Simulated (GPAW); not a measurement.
# Near-edge structure at the Se K edge of Cu2Se (Fm-3m), part 2 of 2

What does one-electron theory with a core hole give for the Se K edge of Cu2Se (Fm-3m)?

GPAW 26.7.0; X-ray absorption from dipole matrix elements to empty bands, plane-wave PAW LDA.

So far. Step 3 (Spectrum without a core hole, Se atom 1): Main maxima below 30 eV (height): 5.0 eV (1.82), 13.8 eV (0.99) and 24.8 eV (0.85). A K edge sees empty p states on the absorber. Step 5 (Spectrum with XCH, Se atom 1): Main maxima below 30 eV (height): 4.2 eV (1.95), 13.2 eV (0.98) and 23.8 eV (0.84). 

### 8. Spectrum with XCH, Se atom 1

Another set-up is tried: charge keyword to -2.

Contents of xas.py:

```python
import numpy as np
from ase import Atoms
from ase.parallel import parprint, paropen
from gpaw import GPAW, PW, FermiDirac, Mixer, MixerDif, setup_paths
from gpaw.test import gen
setup_paths.insert(0, '.')
gen('Se', name='fch1s', xcname='LDA', corehole=(1, 0, 1), write_xml=True)
from gpaw.mpi import world
world.barrier()

atoms = Atoms('Se4Cu8',
    cell=[[0, -5.802018, 0],
     [-5.802018, 0, 0],
     [0, 0, -5.802018]],
    scaled_positions=[[0, 0, 0],
     [0.5, 0, 0.5],
     [0, 0.5, 0.5],
     [0.5, 0.5, 0],
     [0.75, 0.75, 0.75],
     [0.25, 0.75, 0.25],
     [0.75, 0.25, 0.25],
     [0.25, 0.25, 0.75],
     [0.25, 0.25, 0.25],
     [0.75, 0.25, 0.75],
     [0.25, 0.75, 0.75],
     [0.75, 0.75, 0.25]],
    pbc=True)
atoms.calc = calc = GPAW(legacy_gpaw=True, mode=PW(430, force_complex_dtype=True), xc='LDA', setups={0: 'fch1s'},
    kpts={'size': (4, 4, 4), 'gamma': True}, occupations=FermiDirac(0.1),
    charge=-2, mixer=Mixer(0.1, 5, 50), maxiter=150,
    convergence={'density': 0.0001, 'eigenstates': 1e-6}, txt='scf.txt')
energy = atoms.get_potential_energy() + calc.get_reference_energy()
ef = calc.get_fermi_level()
out = dict(energy=energy, fermi=ef, forces=atoms.get_forces().tolist())
parprint(f'all-electron energy {energy:.4f} eV, Fermi level {ef:.4f} eV')
ev = np.array([[calc.get_eigenvalues(k, s) for k in range(len(calc.get_ibz_k_points()))] for s in range(calc.get_number_of_spins())])
out['homo'], out['lumo'], out['counts'] = ev[ev < ef].max(), ev[ev > ef].min(), sorted(set((ev < ef).sum((0, 2)).tolist()))
out['filled'] = (ev[:, 0] < ef).sum(1).tolist()

from ase.units import Ha
from gpaw.xas import dipole_matrix_elements
nb = int(calc.get_number_of_electrons() / 2) + 119
top, nb = nb, nb + 8 + nb // 12
nscf = calc.fixed_density(kpts={'size': (3, 3, 3), 'gamma': True}, nbands=nb,
    convergence={'bands': top, 'eigenstates': 5e-3}, maxiter=60, txt='nscf.txt')
cell = atoms.cell.array
ops = [cell.T @ U.T @ np.linalg.inv(cell.T) for U in nscf.wfs.kd.symmetry.op_scc]
E = np.arange(-6, 34, 0.1)
fwhm = np.interp(E, [4, 25], [2.33, 3.5])
Y, X, zero, highest = 0, 0, 1e9, 1e9
for spin in range(nscf.get_number_of_spins()):
    wfs = nscf.wfs
    mine = wfs.bd.get_slice()  # this rank's bands
    A = dipole_matrix_elements(wfs.setups[0])
    eps = np.zeros((wfs.kd.nibzkpts, nb))
    d = np.zeros((3, A.shape[1], wfs.kd.nibzkpts, nb), complex)
    for kpt in wfs.kpt_u:
        if kpt.s == spin and 0 in kpt.P_ani:
            eps[kpt.k, mine] = kpt.eps_n * Ha
            d[:, :, kpt.k, mine] = (kpt.weight * wfs.nspins / 2) ** 0.5 * np.inner(A, kpt.P_ani[0])
    world.sum(eps)
    world.sum(d)
    T = np.einsum('amkn,bmkn->abkn', d, d.conj()).real
    T = sum(np.einsum('ai,ijkn,bj->abkn', R, T, R) for R in ops) / len(ops)
    empty = eps > ef
    zero, highest = min(zero, eps[empty].min()), min(highest, eps[:, top - 1].min())
    lines = [(eps, T, empty)] if spin == 0 else lines + [(eps, T, empty)]
for eps, T, empty in lines:
    f = np.einsum('aakn->akn', T).reshape(3, -1)
    x = eps.ravel() - zero
    w = np.interp(x, E, fwhm) / 2.35482
    g = np.exp(-0.5 * ((E[:, None] - x) / w) ** 2) / (w * (2 * np.pi) ** 0.5)
    Y = Y + (f * empty.ravel()) @ g.T
    X = X + (f * ~empty.ravel()) @ g.T
out.update(E=E.round(2).tolist(), xas=Y.tolist(), xes=X.tolist(), zero=zero, valid=highest - zero, nk=len(eps), nb=nb)
for i in range(0, len(E), 10):
    parprint(f'{E[i]:7.2f}', *(f'{v:10.3e}' for v in Y[:, i]))
import json
with paropen('out.json', 'w') as f:
    json.dump(out, f)
```

Started as:

```bash
> OMP_NUM_THREADS=1 mpirun -n 4 gpaw python xas.py
```

The job ended after 23 s (4 MPI ranks of Intel Xeon 6975P-C (Granite Rapids), shared host; peak memory 0.32 GiB; 90 s of CPU time).

The run finished. A setting was moved off its sound value on purpose, so it serves as a test and not as the result.

The fault put into the input: the charge keyword adds two electrons for one core hole.

This run also has another mesh (3×3×3 against 5×5×5), so the 14 % r.m.s. difference can't be laid on the changed setting alone. The highest intensity below 24 eV goes from 4.2 eV (1.95) to 3.8 eV (2.06).

| E (eV) | first run | this run |
| --- | --- | --- |
| -2.0 | 0.02 | 0.01 |
| -0.5 | 0.27 | 0.21 |
| 1.0 | 0.81 | 1.00 |
| 2.5 | 1.46 | 1.69 |
| 4.0 | 1.95 | 2.04 |
| 5.5 | 1.68 | 1.34 |
| 7.0 | 1.07 | 0.88 |
| 8.5 | 0.69 | 0.68 |
| 10.0 | 0.57 | 0.58 |
| 11.5 | 0.82 | 0.92 |
| 13.0 | 0.98 | 1.05 |
| 14.5 | 0.89 | 0.77 |
| 16.0 | 0.73 | 0.71 |
| 17.5 | 0.71 | 0.78 |
| 19.0 | 0.73 | 0.67 |
| 20.5 | 0.76 | 0.74 |
| 22.0 | 0.80 | 0.95 |
| 23.5 | 0.84 | 0.88 |
| 25.0 | 0.80 | 0.67 |
| 26.5 | 0.69 | 0.58 |
| 28.0 | 0.72 | 0.79 |
| 29.5 | 0.86 | 1.05 |
| 31.0 | 0.92 | 0.95 |

### 9. With and without the hole

Both curves are counted from their own zero, so only the shift of weight within the empty states shows.

| E (eV) | no hole | XCH |
| --- | --- | --- |
| -2.0 | 0.01 | 0.02 |
| -1.0 | 0.06 | 0.13 |
| 0.0 | 0.24 | 0.44 |
| 1.0 | 0.51 | 0.81 |
| 2.0 | 0.72 | 1.22 |
| 3.0 | 1.06 | 1.70 |
| 4.0 | 1.61 | 1.95 |
| 5.0 | 1.82 | 1.83 |
| 6.0 | 1.76 | 1.48 |
| 7.0 | 1.57 | 1.07 |
| 8.0 | 1.31 | 0.79 |
| 9.0 | 1.00 | 0.62 |
| 10.0 | 0.75 | 0.57 |
| 11.0 | 0.62 | 0.72 |
| 12.0 | 0.73 | 0.91 |
| 13.0 | 0.93 | 0.98 |
| 14.0 | 0.99 | 0.94 |
| 15.0 | 0.94 | 0.83 |
| 16.0 | 0.89 | 0.73 |
| 17.0 | 0.80 | 0.71 |
| 18.0 | 0.70 | 0.72 |
| 19.0 | 0.68 | 0.73 |
| 20.0 | 0.72 | 0.75 |
| 21.0 | 0.74 | 0.78 |
| 22.0 | 0.75 | 0.80 |
| 23.0 | 0.77 | 0.83 |
| 24.0 | 0.83 | 0.84 |
| 25.0 | 0.85 | 0.80 |
| 26.0 | 0.78 | 0.72 |
| 27.0 | 0.66 | 0.68 |
| 28.0 | 0.62 | 0.72 |
| 29.0 | 0.69 | 0.81 |
| 30.0 | 0.79 | 0.89 |
| 31.0 | 0.83 | 0.92 |

With each curve scaled to its own mean, the area from −2 to 6 eV with the hole is 8.9 against 6.9, and the centre of weight from −1 to 20 eV moves by -0.6 eV: the hole pulls the absorber's empty states down.

### 10. What came out

```json
{"absorber and edge": "Se K, atom 1 of the ground-state input (counted from 1)", "surroundings": "8 Cu at 2.51 Å (cubic, site symmetry m-3m)", "highest intensity below 24 eV": "4.2 eV above the zero, height 1.95"}
```

**Reading.** The Se K edge of atom 1, with 8 Cu at 2.51 Å (cubic, site symmetry m-3m), has its highest intensity of the first 24 eV at 4.2 eV above the zero, 2.0 times the mean level of the first 20 eV (Gaussian full width 2.33 eV up to 4 eV, rising linearly to 3.5 eV at 25 eV). With each curve scaled to its own mean, the area from −2 to 6 eV with the hole is 8.9 against 6.9, and the centre of weight from −1 to 20 eV moves by -0.6 eV: the hole pulls the absorber's empty states down. A cell with holes 4.1 Å apart changes the curve by 19 % r.m.s. (11 % after the best shift). 1 further run of this session is left out of this account as redundant. The script folds with a Gaussian, whereas the core hole's own line is a Lorentzian, so the onset is too steep and the first peak too high. The unit cell's mesh shows no gap over 0.35 eV. That is right for a metallic compound; for a small-gap or correlated insulator it would be the fault of the functional or of the assumed magnetic order, and the hole would be screened too well. The holes are only 5.8 Å apart, so the shape is probably not converged with cell size; no larger cell was run here. The structure is a computed Materials Project entry and may be a hypothetical form.

[Logs are printed without paths, hosts, clocks, repeated set-up lines and the standing remarks that a program may print on its own settings, such as how far it seeks lower states.]

[Hosts, paths, dates, database ids (printed as entryN), source tags and the programs' standing remarks are cut or masked in the printed files.]

[Lists of maxima count a maximum above −3 eV only where it reaches 4 % of the highest in the window and stands out from its surroundings by 2 % of it (1.5 % where it reaches 55 %); shoulders and weaker maxima are passed over, and of the rest the first, up to two pre-edge ones and the few strongest are named.]
